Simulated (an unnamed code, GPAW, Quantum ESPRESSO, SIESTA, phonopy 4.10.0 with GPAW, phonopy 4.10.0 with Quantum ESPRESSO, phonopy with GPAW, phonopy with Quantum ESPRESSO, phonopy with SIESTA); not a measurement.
# CO2 (I-42d): frozen phonons in the unit cell

Is this structure of CO2 (I-42d) stable at the zone centre, and do the programs agree?

Program: Quantum ESPRESSO 7.5. Level of theory: DFT LDA, scalar-relativistic, plane waves, JTH PAW pseudopotentials (first level). Results are calculated unless marked as measured.

Most raw output is cut from this account.

## Step 1: The structure

Symmetry: I-42d, No. 122, tetragonal system. Conventional cell: a = 3.949 Å, b = 3.949 Å, c = 6.028 Å, α = 90.00°, β = 90.00°, γ = 90.00°. Nearest to C lie 4 O at 1.40 Å. Nearest to O lie 2 C at 1.40 Å. Farther neighbours and most contacts between anions are not listed.

## Step 2: A probe with smearing

A cheap run with smearing and empty bands tells whether the crystal has a gap, which sets the smearing width and the k meshes later on.

This step: DFT LDA, scalar-relativistic, plane waves, PAW; PAW set soft_1 (unnamed code).

input.yaml reads:

```yaml
crystal:
  lattice:
    - [-1.974727, 1.974727, 3.014058]
    - [1.974727, -1.974727, 3.014058]
    - [1.974727, 1.974727, -3.014058]
  atoms:
    - { symbol: C, position: [0.75, 0.25, 0.5] }
    - { symbol: C, position: [0.0, 0.0, 0.0] }
    - { symbol: O, position: [0.709798, 0.125, 0.084798] }
    - { symbol: O, position: [0.040202, 0.625, 0.915202] }
    - { symbol: O, position: [0.375, 0.290202, 0.415202] }
    - { symbol: O, position: [0.875, 0.959798, 0.584798] }
kpoints:
  mp_grid: { grid: [6, 6, 6] }
hamiltonian:
  xc: lda
  pseudopotentials: { kind: paw, paw: { folder: soft_1 }, xc_functional: pbe }
scf:
  occupations: { method: gaussian, width: 0.1 }
output:
  forces: true
  stress: true
  eigenvalues: true
```

The run is started by

```
> dft run input.yaml --threads 4 --pin off --max-ram 9216MiB --backend cpu --events-out ev --progress --plain --runs-dir out
```

Run time: 0.81 s. Hardware: 4 threads of Arm Neoverse V2, shared host; peak memory 0.31 GiB; 2.8 s of CPU time.

Numbers from this step:

```yaml
pressure: -14.04 GPa
gap_on_the_k_mesh: 7.463 eV
volume_per_atom: 7.836 Å³
```

A gap of 7.5 eV opens on this mesh, so the crystal is taken as an insulator; the start stands at -14 GPa.

## Step 3: Relaxing the cell, Quantum ESPRESSO LDA

A level has its own equilibrium cell, which is sought here; levels that aren't relaxed below take the first one's cell. Plane waves with JTH PAW potentials: the basis doesn't move with the atoms and converges with the cutoff.

This step: DFT LDA, scalar-relativistic, plane waves, JTH PAW pseudopotentials (Quantum ESPRESSO 7.5).

relax.py reads:

```python
import os
import numpy as np
from ase.io import read, write
from ase.calculators.espresso import Espresso, EspressoProfile
from ase.constraints import FixSymmetry
from ase.optimize import BFGS
from ase.filters import FrechetCellFilter

def calculator(label):
    return Espresso(profile=EspressoProfile(command='mpirun -n 4 pw.x -nk 4', pseudo_dir=os.path.abspath('pseudo')), directory=label,
                    pseudopotentials={'C': 'C.upf', 'O': 'O.upf'}, kpts=(8, 8, 8),
                    input_data=dict(ecutwfc=68.0, ecutrho=340.0, occupations='smearing', smearing='gaussian', degauss=0.002, conv_thr=1e-10,
                                    mixing_beta=0.7, electron_maxstep=200, tprnfor=True, tstress=True, disk_io='none'))

atoms = read('POSCAR')
atoms.set_constraint(FixSymmetry(atoms, symprec=1e-3))
atoms.calc = calculator('relax')
opt = BFGS(FrechetCellFilter(atoms), trajectory='relax.traj')
if not opt.run(fmax=0.002, steps=80):
    raise RuntimeError('relaxation not converged')
print('cell', atoms.cell.cellpar().round(4), 'volume per atom', round(atoms.get_volume() / len(atoms), 4))
```

POSCAR reads:

```
C  O 
 1.0000000000000000
    -1.9747269999999999    1.9747269999999999    3.0140579999999999
     1.9747269999999999   -1.9747269999999999    3.0140579999999999
     1.9747269999999999    1.9747269999999999   -3.0140579999999999
 C   O  
   2   4
Direct
  0.7500000000000001  0.2500000000000001  0.5000000000000001
  0.0000000000000000 -0.0000000000000000  0.0000000000000000
  0.7097980000000000  0.1249999999999999  0.0847979999999999
  0.0402019999999999  0.6250000000000001  0.9152020000000001
  0.3750000000000000  0.2902020000000000  0.4152020000000000
  0.8749999999999998  0.9597980000000003  0.5847980000000002
```

The run is started by

```
> python relax.py
```

Step by step:

```csv
step,energy less that of the first step (eV),largest force (eV/Å),volume (Å³)
1,0.0000,0.5993,47.01
2,-0.0355,0.3387,46.77
3,-0.0722,0.2406,46.12
4,-0.0780,0.2621,45.96
5,-0.1182,0.1745,44.21
6,-0.1203,0.0429,44.07
7,-0.1205,0.0021,44.10
8,-0.1205,0.0003,44.11
9,-0.1207,0.0108,44.12
10,-0.1208,0.0156,44.12
11,-0.1208,0.0134,44.09
12,-0.1208,0.0043,44.05
13,-0.1208,0.0008,44.04
```

```
conventional cell, symmetrised  before  after  change
                         a (Å)   3.949  3.868  -2.1 %
                         b (Å)   3.949  3.868  -2.1 %
                         c (Å)   6.028  5.887  -2.3 %
              volume (Å³/atom)    7.84   7.34  -6.3 %
```

The atoms that moved most (Å, as changes of fractional coordinates times the final cell):

| atom | dx | dy | dz | length |
| --- | --- | --- | --- | --- |
| O6 | -0.013 | 0.000 | 0.000 | 0.013 |
| O5 | 0.013 | 0.000 | 0.000 | 0.013 |
| O4 | 0.000 | 0.013 | 0.000 | 0.013 |
| O3 | 0.000 | -0.013 | 0.000 | 0.013 |

The relaxed structure:

```
C O
1.0
    -1.93410    1.93410    2.94340
     1.93410   -1.93410    2.94340
     1.93410    1.93410   -2.94340
C O
2 4
Direct
  0.75000 0.25000 0.50000
  0.00000 0.00000 0.00000
  0.70632 0.12500 0.08132
  0.04368 0.62500 0.91868
  0.37500 0.29368 0.41868
  0.87500 0.95632 0.58132
```

Worked out from the results:

```yaml
volume_per_atom: 7.340 Å³
```

The cutoff is raised for this step, since the stress converges more slowly than the forces and a low one would shrink the cell.

## Step 4: Forces on displaced atoms, Quantum ESPRESSO LDA (own cell)

At the zone centre all cells move alike, so single atoms of the unit cell are moved, by 0.02 Å along the few directions that symmetry leaves unlike.

forces.py reads:

```python
import os
import numpy as np
from ase.io import read, write
from ase.calculators.espresso import Espresso, EspressoProfile
from glob import glob

def calculator(label):
    return Espresso(profile=EspressoProfile(command='mpirun -n 4 pw.x -nk 4', pseudo_dir=os.path.abspath('pseudo')), directory=label,
                    pseudopotentials={'C': 'C.upf', 'O': 'O.upf'}, kpts=(8, 8, 8),
                    input_data=dict(ecutwfc=50.0, ecutrho=250.0, occupations='smearing', smearing='gaussian', degauss=0.002, conv_thr=1e-10,
                                    mixing_beta=0.7, electron_maxstep=200, tprnfor=True, tstress=False, disk_io='none'))

forces = []
for name in sorted(glob('POSCAR-*')):
    atoms = read(name, format='vasp')
    atoms.calc = calculator(name.replace('POSCAR', 'disp'))
    forces.append(atoms.get_forces())
    print(name, 'energy', round(atoms.get_potential_energy(), 6), 'eV  largest force', round(float(abs(forces[-1]).max()), 5), 'eV/A', flush=True)
np.save('forces.npy', np.array(forces))
```

POSCAR reads:

```
C  O 
 1.0000000000000000
    -1.9340953999999999    1.9340953999999990    2.9434027999999994
     1.9340953999999999   -1.9340953999999997    2.9434027999999999
     1.9340953999999999    1.9340953999999997   -2.9434027999999999
 C   O  
   2   4
Direct
  0.7500000000000000  0.2500000000000000  0.5000000000000001
  0.0000000000000000  0.0000000000000000  0.0000000000000000
  0.7063230000000000  0.1250000000000000  0.0813230000000000
  0.0436770000000001  0.6249999999999999  0.9186769999999999
  0.3749999999999999  0.2936770000000001  0.4186770000000000
  0.8750000000000000  0.9563230000000000  0.5813229999999999
```

displace.py reads:

```python
import phonopy
from phonopy.interface.calculator import read_crystal_structure, write_supercells_with_displacements

cell, info = read_crystal_structure('POSCAR', interface_mode='vasp')
ph = phonopy.Phonopy(cell, supercell_matrix=[1, 1, 1], primitive_matrix='P')
ph.generate_displacements(distance=0.02)
write_supercells_with_displacements('vasp', ph.supercell, ph.supercells_with_displacements)
ph.save('phonopy_disp.yaml')
print(len(ph.supercells_with_displacements), 'displaced supercells of', len(ph.supercell), 'atoms')
```

The run is started by

```
> python displace.py
> python forces.py
```

The largest force components lie between 0.27 and 0.58 eV/Å. The forces are taken at 50 Ry, well under the cutoff of the relaxation, so they carry a larger basis error.

## Step 5: Force constants by phonopy, Quantum ESPRESSO LDA (own cell)

Forces over shifts give the constants, symmetry fills in the rest, and the drift of the forces is removed so that the acoustic modes vanish at Γ.

phonons.py reads:

```python
import numpy as np
import phonopy

ph = phonopy.load('phonopy_disp.yaml', produce_fc=False, is_nac=False)
f = np.load('forces.npy')
ph.forces = f - f.mean(axis=1, keepdims=True)
ph.produce_force_constants()
ph.symmetrize_force_constants()
ph.run_qpoints([[0, 0, 0]])
print('THz', np.round(ph.qpoints.frequencies[0], 3))
ph.set_irreps([0, 0, 0], degeneracy_tolerance=0.05)
ph.show_irreps()
```

The run is started by

```
> python phonons.py
```

Worked out from the results:

| Property | Result |
| --- | --- |
| highest optical zone-centre mode (no LO-TO term) | 1119 cm⁻¹ |
| lowest optical zone-centre mode | 354.8 cm⁻¹ |

No LO-TO term; unit eigenvectors of the mass-weighted matrix. The modes at Γ (shares of kinetic energy by element, %):

```
mode  frequency (cm⁻¹)  C %  O %
   1               0.0   27   73
   2               0.0   27   73
   3               0.0   27   73
   4             354.8    2   98
   5             354.8    2   98
   6             547.9    0  100
   7             658.2    0  100
   8             706.9   38   62
   9             797.0    0  100
  10             865.5   48   52
  11             865.5   48   52
  12             934.3   39   61
  13             934.3   39   61
  14             949.2   34   66
  15            1082.7   84   16
  16            1082.7   84   16
  17            1112.4    0  100
  18            1118.7  100    0
```

Displacements in mode 4 (354.8 cm⁻¹), the largest set to 1:
```
C1   0.18 -0.04  0.00
C2   0.17  0.09  0.00
O3  -0.62  0.06 -1.00
O4  -0.62  0.06  1.00
O5   0.49 -0.08  0.13
O6   0.49 -0.08 -0.13
```

Displacements in mode 18 (1118.7 cm⁻¹), the largest set to 1:
```
C1   0.00  0.00 -1.00
C2   0.00  0.00  1.00
O3   0.00 -0.04  0.00
O4   0.00  0.04  0.00
O5  -0.04  0.00  0.00
O6   0.04  0.00  0.00
```

The lowest optical mode at Γ lies at 355 cm⁻¹.

## Step 6: Relaxing the cell, GPAW LDA

A level has its own equilibrium cell, which is sought here; levels that aren't relaxed below take the first one's cell. Plane waves don't move with the atoms and converge with the cutoff; the PAW setups add fixed atomic parts.

This step: DFT LDA, scalar-relativistic, plane waves, GPAW PAW setups (GPAW 26.7.0).

relax.py reads:

```python
import os
import numpy as np
from ase.io import read, write
from gpaw import GPAW, PW, FermiDirac
from ase.constraints import FixSymmetry
from ase.optimize import BFGS
from ase.filters import FrechetCellFilter

def calculator(label):
    return GPAW(mode=PW(850), xc='LDA', kpts={'size': (8, 8, 8), 'gamma': True}, occupations=FermiDirac(0.01),
                convergence={'forces': 1e-4, 'density': 1e-7}, maxiter=200, txt=label + '.txt')

atoms = read('POSCAR')
atoms.set_constraint(FixSymmetry(atoms, symprec=1e-3))
atoms.calc = calculator('relax')
opt = BFGS(FrechetCellFilter(atoms), trajectory='relax.traj')
if not opt.run(fmax=0.002, steps=80):
    raise RuntimeError('relaxation not converged')
print('cell', atoms.cell.cellpar().round(4), 'volume per atom', round(atoms.get_volume() / len(atoms), 4))
```

POSCAR is that of step 4.

The run is started by

```
> mpirun -n 4 gpaw python relax.py
```

Step by step:

```
step  energy less that of the first step (eV)  largest force (eV/Å)  volume (Å³)
   1                                   0.0000                0.1560        44.04
   2                                  -0.0014                0.0880        44.07
   3                                  -0.0022                0.0040        44.11
   4                                  -0.0022                0.0046        44.11
   5                                  -0.0024                0.0022        44.18
   6                                  -0.0024                0.0001        44.19
   7                                  -0.0024                0.0012        44.19
   8                                  -0.0024                0.0028        44.18
   9                                  -0.0024                0.0045        44.18
  10                                  -0.0024                0.0050        44.18
  11                                  -0.0024                0.0031        44.17
  12                                  -0.0024                0.0008        44.17
```

```csv
"conventional cell, symmetrised",before,after,change
a (Å),3.868,3.870,+0.0 %
b (Å),3.868,3.870,+0.0 %
c (Å),5.887,5.899,+0.2 %
volume (Å³/atom),7.34,7.36,+0.3 %
```

Final coordinates:

```cif
data_structure
_symmetry_space_group_name_H-M 'P 1'
_symmetry_Int_Tables_number 1
_cell_length_a 4.0233
_cell_length_b 4.0233
_cell_length_c 4.0233
_cell_angle_alpha 122.507
_cell_angle_beta 122.507
_cell_angle_gamma 85.711
_cell_volume 44.17
loop_
_atom_site_label
_atom_site_type_symbol
_atom_site_fract_x
_atom_site_fract_y
_atom_site_fract_z
_atom_site_occupancy
C1 C 0.75000 0.25000 0.50000 1
C2 C 0.00000 0.00000 0.00000 1
O3 O 0.70514 0.12500 0.08014 1
O4 O 0.04486 0.62500 0.91986 1
O5 O 0.37500 0.29486 0.41986 1
O6 O 0.87500 0.95514 0.58014 1
```

Worked out from the results:

```yaml
volume_per_atom: 7.362 Å³
```

Its volume is 0.3 % above that of the first level. The cutoff is raised for this step, since the stress converges more slowly than the forces and a low one would shrink the cell.

## Step 7: Displaced cells, GPAW LDA (own cell)

forces.py reads:

```python
import os
import numpy as np
from ase.io import read, write
from gpaw import GPAW, PW, FermiDirac
from glob import glob
from ase.parallel import parprint, world

def calculator(label):
    return GPAW(mode=PW(650), xc='LDA', kpts={'size': (8, 8, 8), 'gamma': True}, occupations=FermiDirac(0.01),
                convergence={'forces': 1e-4, 'density': 1e-7}, maxiter=200, txt=label + '.txt')

forces = []
for name in sorted(glob('POSCAR-*')):
    atoms = read(name, format='vasp')
    atoms.calc = calculator(name.replace('POSCAR', 'disp'))
    forces.append(atoms.get_forces())
    parprint(name, 'energy', round(atoms.get_potential_energy(), 6), 'eV  largest force', round(float(abs(forces[-1]).max()), 5), 'eV/A', flush=True)
if world.rank == 0:
    np.save('forces.npy', np.array(forces))
```

POSCAR reads:

```
C  O 
 1.0000000000000000
    -1.9349381999999995    1.9349381999999999    2.9493431000000010
     1.9349381999999984   -1.9349381999999997    2.9493431000000001
     1.9349381999999997    1.9349381999999999   -2.9493431000000006
 C   O  
   2   4
Direct
  0.7500000000000000  0.2500000000000001  0.5000000000000001
  0.0000000000000000 -0.0000000000000000  0.0000000000000000
  0.7051387000000001  0.1250000000000001  0.0801387000000001
  0.0448613000000000  0.6250000000000000  0.9198613000000000
  0.3750000000000002  0.2948612999999999  0.4198613000000000
  0.8750000000000001  0.9551387000000000  0.5801387000000001
```

displace.py is that of step 4.

The run is started by

```
> python displace.py
> mpirun -n 4 gpaw python forces.py
```

Numbers from this step:

* net force left over, by displaced cell: 0, 0, 1.00e-5, 1.00e-5, 2.00e-5, 2.00e-5 eV/Å

The largest force components lie between 0.27 and 0.57 eV/Å. The forces are taken at 650 eV, well under the cutoff of the relaxation, so they carry a larger basis error.

## Step 8: Force constants by phonopy, GPAW LDA (own cell)

phonons.py is that of step 5.

The run is started by

```
> python phonons.py
```

Numbers from this step:

| Item | Value |
| --- | --- |
| highest optical zone-centre mode (no LO-TO term) | 1116 cm⁻¹ |
| lowest optical zone-centre mode | 356.2 cm⁻¹ |

No LO-TO term; unit eigenvectors of the mass-weighted matrix. The modes at Γ (shares of kinetic energy by element, %):

```csv
mode,frequency (cm⁻¹),C %,O %
1,0.0,27,73
2,0.0,27,73
3,0.0,27,73
4,356.2,2,98
5,356.2,2,98
6,547.4,0,100
7,663.7,0,100
8,704.4,39,61
9,801.7,1,99
10,864.2,49,51
11,864.2,49,51
12,925.8,39,61
13,925.8,39,61
14,941.1,34,66
15,1085.7,82,18
16,1085.7,82,18
17,1106.8,0,100
18,1116.1,99,1
```

The highest optical mode goes from 1118.7 cm⁻¹ in the first level to 1116.1 cm⁻¹, in a cell 0.3 % larger, which alone would push it that way.

## Step 9: The two compared: Quantum ESPRESSO LDA JTH PAW 50 (own cell) and GPAW LDA 650 (own cell)

Modes are matched by rank at each shared wavevector, so modes of unlike symmetry can be paired where their order differs.

Worked out from the results:

```
root-mean-square difference : 4.72 cm⁻¹
largest difference          : 8.53 cm⁻¹
```

The 12 of 15 modes that differ most. Frequencies side by side:

```csv
q (reciprocal lattice),mode,Quantum ESPRESSO LDA JTH PAW 50 (own cell) (cm⁻¹),GPAW LDA 650 (own cell) (cm⁻¹)
0 0 0,4,354.8,356.2
0 0 0,5,354.8,356.2
0 0 0,7,658.2,663.7
0 0 0,8,706.9,704.4
0 0 0,9,797,801.7
0 0 0,12,934.3,925.8
0 0 0,13,934.3,925.8
0 0 0,14,949.2,941.1
0 0 0,15,1083,1086
0 0 0,16,1083,1086
0 0 0,17,1112,1107
0 0 0,18,1119,1116
```

The largest difference on the solved modes is 8.5 cm⁻¹, 0.76 % of the first level's highest frequency, between 934 and 926 cm⁻¹ as paired by rank.

(Part 1 of 2 ends here.)

[Host names and launcher messages were left out of these logs when they were recorded.]

[Logs are printed without paths, hosts, clocks, repeated set-up lines and the standing remarks that a program may print on its own settings, such as how far it seeks lower states.]

[Hosts, paths, dates, database ids (printed as entryN), source tags and the programs' standing remarks are cut or masked in the printed files.]
